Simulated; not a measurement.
## ThSiO4 (I4_1/amd): V_O, q = +2

Aim: the structure, spin and electronic states of V_O in ThSiO4 (I4_1/amd) with charge +2. The model is a cell of 48 host atoms with 1 O taken out.

Calculated with an electronic-structure code; plane-wave PAW DFT, r2SCAN; relaxation and single points of a defect supercell at fixed charge in a uniform background.

## 1. Set-up

The cell holds 47 atoms: 8 Th, 8 Si and 31 O. Cell: a = 9.549 Å, b = 9.549 Å, c = 10.113 Å, α = 58.0°, β = 58.0°, γ = 64.0°. It derives from ThSiO4 (space group I4_1/amd). Nearest the centre at fractional (0.494, 0.671, 0.506): Si11 at 1.64 Å, Th6 at 2.38 Å, Th4 at 2.47 Å, O30 at 2.52 Å, O33 at 2.75 Å, O46 at 2.75 Å, O42 at 2.86 Å, O20 at 3.07 Å. The cell carries charge +2.

Known beforehand: the electronic dielectric constant, (3.70, 3.70, 3.93), and the static one, (14.53, 14.53, 12.47), computed on the host (DFPT, PBEsol, on the r2SCAN cell), and a cell off the functional's own equilibrium shifts the ionic part.

The cell's shortest repeat is 9.5 Å.

## 2. Relaxing the atoms, r2SCAN

Random displacements of about 0.08 Å break the site symmetry at the start, so that the relaxation can reach a distorted minimum if there is one. Forces are taken at the zone centre alone. The cell holds 2 electrons fewer than the neutral one, with a uniform background that keeps it neutral on the whole.

A first try with fixed occupations did not converge (60 cycles in all, 35 s). This run has a Fermi–Dirac width of 0.01 eV.

Contents of qp2.relax_smeared/input.yaml:

```yaml
crystal:
  lattice:
    - [0.0, 7.1510808, 6.32788524]
    - [7.1510808, 0.0, 6.32788524]
    - [7.1510808, 7.1510808, 0.0]
  atoms:
    - { symbol: Th, position: [0.0, 0.0, 0.5] }
    - { symbol: Th, position: [0.25, 0.25, 0.75] }
    - { symbol: Th, position: [0.5, 0.5, 0.0] }
    - { symbol: Th, position: [0.75, 0.75, 0.25] }
    - { symbol: Th, position: [0.125, 0.625, 0.375] }
    - { symbol: Th, position: [0.375, 0.875, 0.625] }
    - { symbol: Th, position: [0.625, 0.125, 0.875] }
    - { symbol: Th, position: [0.875, 0.375, 0.125] }
    - { symbol: Si, position: [0.0, 0.0, 0.0] }
    - { symbol: Si, position: [0.25, 0.25, 0.25] }
    - { symbol: Si, position: [0.5, 0.5, 0.5] }
    - { symbol: Si, position: [0.75, 0.75, 0.75] }
    - { symbol: Si, position: [0.125, 0.625, 0.875] }
    - { symbol: Si, position: [0.375, 0.875, 0.125] }
    - { symbol: Si, position: [0.625, 0.125, 0.375] }
    - { symbol: Si, position: [0.875, 0.375, 0.625] }
    - { symbol: O, position: [0.24447616, 0.42069318, 0.25552384] }
    - { symbol: O, position: [0.49447616, 0.67069318, 0.50552384] }
    - { symbol: O, position: [0.74447616, 0.92069318, 0.75552384] }
    - { symbol: O, position: [0.99447616, 0.17069318, 0.00552384] }
    - { symbol: O, position: [0.11947616, 0.79569318, 0.70430682] }
    - { symbol: O, position: [0.36947616, 0.04569318, 0.95430682] }
    - { symbol: O, position: [0.61947616, 0.29569318, 0.20430682] }
    - { symbol: O, position: [0.86947616, 0.54569318, 0.45430682] }
    - { symbol: O, position: [0.04569318, 0.36947616, 0.63052384] }
    - { symbol: O, position: [0.29569318, 0.61947616, 0.88052384] }
    - { symbol: O, position: [0.54569318, 0.86947616, 0.13052384] }
    - { symbol: O, position: [0.79569318, 0.11947616, 0.38052384] }
    - { symbol: O, position: [0.17069318, 0.99447616, 0.82930682] }
    - { symbol: O, position: [0.42069318, 0.24447616, 0.07930682] }
    - { symbol: O, position: [0.67069318, 0.49447616, 0.32930682] }
    - { symbol: O, position: [0.92069318, 0.74447616, 0.57930682] }
    - { symbol: O, position: [0.07930682, 0.25552384, 0.24447616] }
    - { symbol: O, position: [0.32930682, 0.50552384, 0.49447616] }
    - { symbol: O, position: [0.57930682, 0.75552384, 0.74447616] }
    - { symbol: O, position: [0.82930682, 0.00552384, 0.99447616] }
    - { symbol: O, position: [0.20430682, 0.88052384, 0.29569318] }
    - { symbol: O, position: [0.45430682, 0.13052384, 0.54569318] }
    - { symbol: O, position: [0.70430682, 0.38052384, 0.79569318] }
    - { symbol: O, position: [0.95430682, 0.63052384, 0.04569318] }
    - { symbol: O, position: [0.13052384, 0.45430682, 0.86947616] }
    - { symbol: O, position: [0.38052384, 0.70430682, 0.11947616] }
    - { symbol: O, position: [0.63052384, 0.95430682, 0.36947616] }
    - { symbol: O, position: [0.88052384, 0.20430682, 0.61947616] }
    - { symbol: O, position: [0.00552384, 0.82930682, 0.17069318] }
    - { symbol: O, position: [0.25552384, 0.07930682, 0.42069318] }
    - { symbol: O, position: [0.50552384, 0.32930682, 0.67069318] }
    - { symbol: O, position: [0.75552384, 0.57930682, 0.92069318] }
  supercell: [1, 1, 1]
  defects: [{ vacancy: 17 }]
total_charge: 2
basis:
  ecutwfc: 500
  xc_grid: 2
hamiltonian:
  xc: r2scan
kpoints:
  mp_grid: { grid: [1, 1, 1] }
scf:
  occupations: { method: fermi_dirac, width: 0.01 }
  max_iter: 60
output:
  forces: true
  charged_corrections: { epsilon: [3.7, 3.7, 3.93], static_epsilon: [14.53, 14.53, 12.47] }
relax:
  f_tol: 0.03
  max_steps: 80
  random_displacement: { amplitude: 0.08, seed: 8127 }
checkpoint:
  write: "../qp2.relax_smeared.run"
  compress: false
  write_wavefunctions: true
  write_every: 100000
```

Launch:

```
$ dft run input.yaml --threads 4 --pin off --max-ram 7536MiB --backend cpu --events-out ev --progress --plain --runs-dir out
```

Numbers of over 12 decimals in the logs are rounded to 6 here.

Output:

```text
[... repeated set-up lines and file paths are left out, and long positions are rounded to six places ...]
Engine: dft, aarch64-unknown-linux-gnu
Pseudopotentials: kind: paw
Pseudopotential: Th, paw, valence charge 12, recommended cutoff 500 eV (meta_gga), Th.paw
Pseudopotential: Si, paw, valence charge 4, recommended cutoff 500 eV (meta_gga), Si.paw
Pseudopotential: O, paw, valence charge 6, recommended cutoff 500 eV (meta_gga), O.paw
Functional definition: r2SCAN
  parameter k0 = 0.174
  parameter k1 = 0.065
  parameter a1 = 4.9479
  exchange = r2scan_x(k0 = k0, k1 = k1, a1 = a1)
  correlation = r2scan_c
Crystal: 47 atoms, lattice volume = 647.190 Å³
Basis set: ecut = 500 eV, 16423 PW (Γ), exchange–correlation on 144×144×150 points (8 copies of the dense FFT grid, shifted against one another)
Bands: 203, of which v1, the nominal top of the filled ones, is band 156 counted from 1 (155 counted from 0)
Symmetry: 1 space group operations
k-points: 1
Non-local potential: Th, projectors of the file, l = 0: 3, l = 1: 2, l = 2: 2, l = 3: 3
Non-local potential: Si, projectors of the file, l = 0: 2, l = 1: 2, l = 2: 2
Non-local potential: O, projectors of the file, l = 0: 2, l = 1: 2, l = 2: 1
PAW form: soft (Blöchl's): semilocal exchange-correlation on the pseudo side does not see the compensation charge
PAW frozen core: Th, regenerated for the run's functional (the file was generated under x = pbe(κ = 0.804, μ = 0.219515), c = pbe(β = 0.066725))
PAW frozen core: Si, regenerated for the run's functional (the file was generated under x = pbe(κ = 0.804, μ = 0.219515), c = pbe(β = 0.066725))
PAW frozen core: O, regenerated for the run's functional (the file was generated under x = pbe(κ = 0.804, μ = 0.219515), c = pbe(β = 0.066725))
PAW one-centre angular grid: Th, 974 points (default); XC on 160 Gauss nodes
PAW one-centre angular grid: Si, 302 points (default); XC on 160 Gauss nodes
PAW one-centre angular grid: O, 302 points (default); XC on 160 Gauss nodes
Initial density: superposition of atomic densities (neutral atoms scaled as one to the charged cell's electrons: chi_scale 0, normalization atom), corrected by the library's trained network
Initial wavefunctions: pseudopotential atomic-orbital guess
Functional: x = r2scan, c = r2scan; τ floored in thin density (d = 2e-4 eV/Å³)
SCF iter   1: F=—  HF=-128797.819186 eV  |F-HF|=—  |Δ(HF+E_count)|=         —  Δρ=2.83e-2  dr2=1.24e1  dr2_τ=3.84e0  ethr=1.77e-3  ⟨swp⟩=7.0  Hψ=782  notcnv=0  defer=33
preconditioner: auto → Resta (q_TF=auto, 2.416 Å⁻¹)  ε∞=4.1  [insulator: Δε(μ)=2.431 eV  Ē_g=14.248 eV  σ=0.010 eV  W_gap=1.00  n_scr=160 (ndim 8)  ℏωp=25.1 eV  f_vac=0.031  D(μ)=0.00/eV (n_scr^D=0)  ε∞_Penn≈4.1]
SCF iter   2: F=—  HF=-128796.065450 eV  |F-HF|=—  |Δ(HF+E_count)|=    1.75e0  Δρ=1.22e-2  dr2=2.49e0  dr2_τ=1.37e-1  ethr=1.77e-3  ⟨swp⟩=4.0  Hψ=336  notcnv=0  defer=43
SCF iter   3: F=—  HF=-128796.049132 eV  |F-HF|=—  |Δ(HF+E_count)|=   1.63e-2  Δρ=2.90e-2  dr2=1.23e1  dr2_τ=2.52e-1  ethr=7.98e-4  ⟨swp⟩=5.0  Hψ=288  notcnv=0  defer=43  recentre
SCF iter   4: F=—  HF=-128795.950857 eV  |F-HF|=—  |Δ(HF+E_count)|=   9.83e-2  Δρ=1.12e-2  dr2=1.80e0  dr2_τ=7.54e-2  ethr=7.98e-4  ⟨swp⟩=4.0  Hψ=290  notcnv=0  defer=41
SCF iter   5: F=—  HF=-128795.731269 eV  |F-HF|=—  |Δ(HF+E_count)|=   2.20e-1  Δρ=7.96e-3  dr2=8.86e-1  dr2_τ=1.53e-2  ethr=5.76e-4  ⟨swp⟩=3.0  Hψ=171  notcnv=0  defer=41
SCF iter   6: F=—  HF=-128795.705814 eV  |F-HF|=—  |Δ(HF+E_count)|=   2.55e-2  Δρ=2.18e-2  dr2=7.34e0  dr2_τ=1.28e-1  ethr=2.84e-4  ⟨swp⟩=3.0  Hψ=245  notcnv=0  defer=41  recentre
SCF iter   7: F=—  HF=-128795.632087 eV  |F-HF|=—  |Δ(HF+E_count)|=   7.37e-2  Δρ=2.30e-3  dr2=4.58e-2  dr2_τ=1.60e-3  ethr=2.84e-4  ⟨swp⟩=1.0  Hψ=162  notcnv=0  defer=41
SCF iter   8: F=—  HF=-128795.631636 eV  |F-HF|=—  |Δ(HF+E_count)|=   4.52e-4  Δρ=3.06e-3  dr2=1.66e-1  dr2_τ=2.67e-3  ethr=1.47e-5  ⟨swp⟩=4.0  Hψ=295  notcnv=0  defer=41
SCF iter   9: F=—  HF=-128795.636692 eV  |F-HF|=—  |Δ(HF+E_count)|=   5.06e-3  Δρ=8.30e-3  dr2=1.20e0  dr2_τ=1.75e-2  ethr=1.47e-5  ⟨swp⟩=3.0  Hψ=236  notcnv=0  defer=41  recentre
SCF iter  10: F=—  HF=-128795.631917 eV  |F-HF|=—  |Δ(HF+E_count)|=   4.78e-3  Δρ=3.46e-3  dr2=2.20e-1  dr2_τ=2.85e-3  ethr=1.47e-5  ⟨swp⟩=3.0  Hψ=171  notcnv=0  defer=41
SCF iter  11: F=—  HF=-128795.627768 eV  |F-HF|=—  |Δ(HF+E_count)|=   4.15e-3  Δρ=1.17e-3  dr2=2.24e-2  dr2_τ=3.67e-4  ethr=1.47e-5  ⟨swp⟩=3.0  Hψ=238  notcnv=0  defer=41
SCF iter  12: F=—  HF=-128795.627133 eV  |F-HF|=—  |Δ(HF+E_count)|=   6.34e-4  Δρ=3.00e-4  dr2=1.47e-3  dr2_τ=2.54e-5  ethr=7.18e-6  ⟨swp⟩=1.0  Hψ=162  notcnv=0  defer=41
SCF iter  13: F=—  HF=-128795.627122 eV  |F-HF|=—  |Δ(HF+E_count)|=   1.17e-5  Δρ=2.10e-4  dr2=6.36e-4  dr2_τ=1.25e-5  ethr=4.72e-7  ⟨swp⟩=1.0  Hψ=162  notcnv=0  defer=41
SCF iter  14: F=—  HF=-128795.627110 eV  |F-HF|=—  |Δ(HF+E_count)|=   1.14e-5  Δρ=1.35e-4  dr2=2.58e-4  dr2_τ=6.52e-6  ethr=2.04e-7  ⟨swp⟩=2.0  Hψ=167  notcnv=0  defer=41
SCF iter  15: F=—  HF=-128795.627105 eV  |F-HF|=—  |Δ(HF+E_count)|=   5.57e-6  Δρ=7.52e-5  dr2=9.23e-5  dr2_τ=6.66e-7  ethr=8.25e-8  ⟨swp⟩=1.0  Hψ=162  notcnv=0  defer=41
SCF iter  16: F=-128795.627100 eV  HF=-128795.627104 eV  |F-HF|=3.20e-6  |Δ(HF+E_count)|=   1.23e-6  Δρ=1.56e-5  dr2=3.84e-6  dr2_τ=3.72e-8  ethr=7.21e-9  ⟨swp⟩=2.0  Hψ=452  notcnv=0
SCF 1 converged in 16 iterations: F = -128795.627100 eV  dr2 = 3.84e-6
  greatest PAW one-centre occupation: 0.974 electrons in one spin orbital (limit 2), on the Th atom at site 4 (counted from 0), in its partial waves of l = 0
relax step   1: F+E_penalty+E_count = -128795.62710041 eV  Δ(F+E_penalty+E_count) = +0.000e0 eV  max|allowed force component| = 4.561e0 eV/Å  Δτ_max = 0.0000 Å  (16 SCF iters, dr2 threshold 2.25e-5 eV, accepted)
[... the SCF cycles and remarks between the steps are left out from here to the last step ...]
relax step   2: F+E_penalty+E_count = -128799.05012734 eV  Δ(F+E_penalty+E_count) = -3.423e0 eV  max|allowed force component| = 4.282e0 eV/Å  Δτ_max = 0.1950 Å  (7 SCF iters, dr2 threshold 1.00e-4 eV, accepted)
relax step   3: F+E_penalty+E_count = -128800.67793020 eV  Δ(F+E_penalty+E_count) = -1.628e0 eV  max|allowed force component| = 2.920e0 eV/Å  Δτ_max = 0.1947 Å  (6 SCF iters, dr2 threshold 1.00e-4 eV, accepted)
relax step   4: F+E_penalty+E_count = -128801.30953269 eV  Δ(F+E_penalty+E_count) = -6.316e-1 eV  max|allowed force component| = 1.117e0 eV/Å  Δτ_max = 0.2000 Å  (6 SCF iters, dr2 threshold 1.00e-4 eV, accepted)
relax step   5: F+E_penalty+E_count = -128801.54025926 eV  Δ(F+E_penalty+E_count) = -2.307e-1 eV  max|allowed force component| = 4.690e-1 eV/Å  Δτ_max = 0.1948 Å  (6 SCF iters, dr2 threshold 1.00e-4 eV, accepted)
relax step   6: F+E_penalty+E_count = -128801.61343749 eV  Δ(F+E_penalty+E_count) = -7.318e-2 eV  max|allowed force component| = 2.078e-1 eV/Å  Δτ_max = 0.0973 Å  (6 SCF iters, dr2 threshold 3.22e-5 eV, accepted)
relax step   7: F+E_penalty+E_count = -128801.62635136 eV  Δ(F+E_penalty+E_count) = -1.291e-2 eV  max|allowed force component| = 2.344e-1 eV/Å  Δτ_max = 0.0499 Å  (6 SCF iters, dr2 threshold 7.62e-6 eV, accepted)
relax step   8: F+E_penalty+E_count = -128801.63381388 eV  Δ(F+E_penalty+E_count) = -7.463e-3 eV  max|allowed force component| = 9.786e-2 eV/Å  Δτ_max = 0.0278 Å  (6 SCF iters, dr2 threshold 1.08e-5 eV, accepted)
relax step   9: F+E_penalty+E_count = -128801.63571527 eV  Δ(F+E_penalty+E_count) = -1.901e-3 eV  max|allowed force component| = 2.060e-2 eV/Å  Δτ_max = 0.0116 Å  (6 SCF iters, dr2 threshold 1.67e-6 eV, accepted)
iter 1 solved again at ethr=4.38e-11 eV; its pass at ethr=3.10e-3 eV (dr2=1.37e-7 eV) is discarded
SCF iter   1: F=—  HF=-128801.635715 eV  |F-HF|=—  |Δ(HF+E_count)|=         —  Δρ=5.37e-6  dr2=1.36e-7  dr2_τ=1.22e-8  ethr=4.38e-11  ⟨swp⟩=1.0  Hψ=566  notcnv=0  defer=42
SCF iter   2: F=-128801.635715 eV  HF=-128801.635715 eV  |F-HF|=1.94e-8  |Δ(HF+E_count)|=   2.17e-8  Δρ=2.65e-6  dr2=4.27e-8  dr2_τ=2.55e-9  ethr=3.21e-11  ⟨swp⟩=2.0  Hψ=617  notcnv=0
SCF 10 converged in 2 iterations: F = -128801.635715 eV  dr2 = 4.27e-8
relax step  10: F+E_penalty+E_count = -128801.63571530 eV  Δ(F+E_penalty+E_count) = -3.225e-8 eV  max|allowed force component| = 2.061e-2 eV/Å  Δτ_max = 0.0000 Å  (2 SCF iters, accepted)
NSCF: frozen V_eff on 1 k-points
the band table was solved once a step of the walk had ended and its energy, with any forces and stress, was formed, with the checks that follow a solve (989 applications of the Hamiltonian). They found nothing against the state; [...]
iter 1 solved again at ethr=1.37e-11 eV; its pass at ethr=3.10e-3 eV (dr2=4.27e-8 eV) is discarded
SCF iter   1: F=—  HF=-128801.635715 eV  |F-HF|=—  |Δ(HF+E_count)|=         —  Δρ=2.65e-6  dr2=4.27e-8  dr2_τ=2.55e-9  ethr=1.37e-11  ⟨swp⟩=1.0  Hψ=566  notcnv=0
SCF iter   2: F=-128801.635715 eV  HF=-128801.635715 eV  |F-HF|=1.11e-8  |Δ(HF+E_count)|=   1.28e-8  Δρ=1.53e-6  dr2=1.88e-8  dr2_τ=5.40e-10  ethr=1.37e-11  ⟨swp⟩=3.0  Hψ=436  notcnv=0
SCF 11 converged in 2 iterations: F = -128801.635715 eV  dr2 = 1.88e-8
NSCF: frozen V_eff on 1 k-points
the band table was solved once a step of the walk had ended and its energy, with any forces and stress, was formed, with the checks that follow a solve (687 applications of the Hamiltonian). They found nothing against the state; [...]
SCF converged after 2 iterations
Free energy (F): -128801.635715 eV
Harris-Foulkes:  -128801.635715 eV  (|F-HF|=1.11e-8)
Internal energy: -128801.635715 eV  (E = F + TS)
E sigma→0 (E₀):  -128801.635715 eV
Fermi energy:    9.277523 eV
--- Per-component energies (eV) ---
  E_band       = -661.781553
  E_kinetic    = 7684.464629
  E_local      = -15810.822575  (includes V_loc(G=0)·N_el)
  E_nonlocal   = 2885.015414
  E_hartree    = 5527.553396
  E_xc         = -5694.669788
  E_vxc        = -5276.793287  (∫ρ·V_xc dr)
  E_paw        = -105718.015481  (= ΣΔE_a)
  E_vpaw       = -1511.766364  (= ΣTr[D̂ρ^β])
  E_aug_tail   = 0.033439  (compensation charges beyond the density's cutoff)
  E_vtau       = 312.978576  (kinetic-family band-sum trace: ∫τ·v_τ [+ j·A + Jᵃ·Aᵃ] dr)
  E_ewald      = -17674.775512
  E_core_change = -0.419238  (= ΣΔE_core)
  E_smearing   = -0.000000  (= −TS)
  E_closure    = 0.000000  (closes the sum)
  E_deformation_potential = 34.457032  (in the stress; not in F)
  Σ components = -128801.635715   (vs F -128801.635715, Δ=0.00e0)
--- Forces (eV/Å), atoms counted from 1 ---
  atom   1  Th    -0.00011503     0.00429001     0.00073484
  atom   2  Th     0.01347771     0.00067231    -0.02060324
  [... 1 atom left out ...]
  atom   4  Th    -0.00789247    -0.00082645     0.00888732
  [... 1 atom left out ...]
  atom   6  Th     0.00619996     0.00053388    -0.00944141
  [... 4 atoms left out ...]
  atom  11  Si     0.00374807    -0.00170564     0.00178445
  [... 8 atoms left out ...]
  atom  20  O     -0.00356778     0.00528513     0.00114365
  [... 2 atoms left out ...]
  atom  23  O      0.00378247     0.00073277    -0.00197139
  [... 1 atom left out ...]
  atom  25  O     -0.00347007    -0.00479927     0.00148066
  [... 4 atoms left out ...]
  atom  30  O     -0.01033133    -0.00031099     0.00044124
  [... 2 atoms left out ...]
  atom  33  O     -0.00475972     0.00774172     0.00074078
  [... 8 atoms left out ...]
  atom  42  O     -0.00110591     0.00067299     0.00251795
  [... 3 atoms left out ...]
  atom  46  O     -0.00444021    -0.00659377     0.00132061
  [... 1 atom left out ...]
  max |Σ_I F_I| component: 4.77e-4 eV/Å
--- Charged-cell corrections in eV (Makov–Payne, q = +2.000 e, ε = [14.530, 14.530, 12.470]) ---
  F (periodic)     = -128801.635715  (uncorrected; the corrections below are reported, never added to it)
  E_corr1          = +0.696415  (monopole, q²α_M/2ε̄L, of the cell on which ε is isotropic)
  F Makov-Payne    = -128800.939301  (F + E_corr1; no measured alignment; for a localised charge, not one spread in a band: unchecked)
  no potential alignment in this run, which stands beside a crystal: run the host's input off dft write-host-input, and read the two finished runs by dft place-levels (neither reads a slab, a wire or a sheet, whose cell leaves a vacuum)
--- Band table (eV) ---
  k-point 0: bands = ["-30.4784", "-30.4679", "-30.3635", "-30.2623", [... 195 left out ...] "13.8789", "13.8793", "13.9183", "13.9252"]
--- Relaxed structure (10 steps of the walk, 10 accepted, 0 SCFs on fresh bases) ---
  F+E_penalty+E_count = -128801.63571530 eV   max|allowed force component| = 2.061e-2 eV/Å
  atoms:
    - { symbol: Th, position: [-0.002436, 0.001665, 0.502159] }
    - { symbol: Th, position: [0.240460, 0.245232, 0.759203] }
    [... 1 atom left out ...]
    - { symbol: Th, position: [0.764959, 0.751011, 0.234710] }
    [... 1 atom left out ...]
    - { symbol: Th, position: [0.370572, 0.887054, 0.629034] }
    [... 4 atoms left out ...]
    - { symbol: Si, position: [0.521116, 0.427189, 0.478573] }
    [... 8 atoms left out ...]
    - { symbol: O, position: [0.134523, 0.792201, 0.691961] }
    [... 2 atoms left out ...]
    - { symbol: O, position: [0.855082, 0.550766, 0.458710] }
    [... 1 atom left out ...]
    - { symbol: O, position: [0.307674, 0.619055, 0.865065] }
    [... 4 atoms left out ...]
    - { symbol: O, position: [0.675823, 0.501417, 0.323866] }
    [... 2 atoms left out ...]
    - { symbol: O, position: [0.336987, 0.491713, 0.484333] }
    [... 8 atoms left out ...]
    - { symbol: O, position: [0.627835, 0.948436, 0.371777] }
    [... 3 atoms left out ...]
    - { symbol: O, position: [0.515306, 0.313334, 0.662711] }
    [... 1 atom left out ...]
```

Wall time 72 s (4 threads of Arm Neoverse V1, shared host); peak memory 1 GiB.

Relaxation path:

```csv
step,energy less that of the first step (eV),largest force component (eV/Å)
1,0.0000,4.5608
2,-3.4230,4.2823
3,-5.0508,2.9196
4,-5.6824,1.1169
5,-5.9132,0.4690
6,-5.9863,0.2078
7,-5.9993,0.2344
8,-6.0067,0.0979
9,-6.0086,0.0206
10,-6.0086,0.0206
```

The atoms that moved most (Å, from the sites as typed, ahead of the random displacement, the mean shift of all atoms taken out):

```csv
atom,dx,dy,dz,length
Si11,-0.655,0.000,-0.317,0.728
O46,-0.153,0.015,-0.029,0.156
O33,-0.153,-0.015,-0.029,0.156
Th6,0.134,0.000,0.058,0.146
Th4,-0.083,0.000,0.111,0.139
O25,-0.095,-0.022,0.083,0.128
O20,-0.095,0.022,0.083,0.128
O26,0.087,0.069,-0.049,0.121
```

The largest force component ends at 0.0206 eV/Å, within the tolerance of 0.03 eV/Å. The energy fell by 6.01 eV, counted from the randomly displaced start.

The atoms nearest to the centre after the run:

```csv
atom,distance (Å)
Si11,2.371
Th6,2.500
O30,2.511
Th4,2.604
O42,2.798
O46,2.864
O33,2.866
O25,2.941
O20,2.944
O23,2.963
O26,2.966
```

[end of part 1 of 2]

[Logs are printed without paths, hosts, clocks, repeated set-up lines and the standing remarks that a program may print on its own settings, such as how far it seeks lower states.]

[Hosts, paths, dates, database ids (printed as entryN), source tags and the programs' standing remarks are cut or masked in the printed files.]

[A defect's name tells the site on which it was built; relaxed atoms can leave that site.]

[For some hosts the program warned that the k-mesh of the response run may be too coarse for force constants and the static dielectric constant; such warnings are not shown here.]
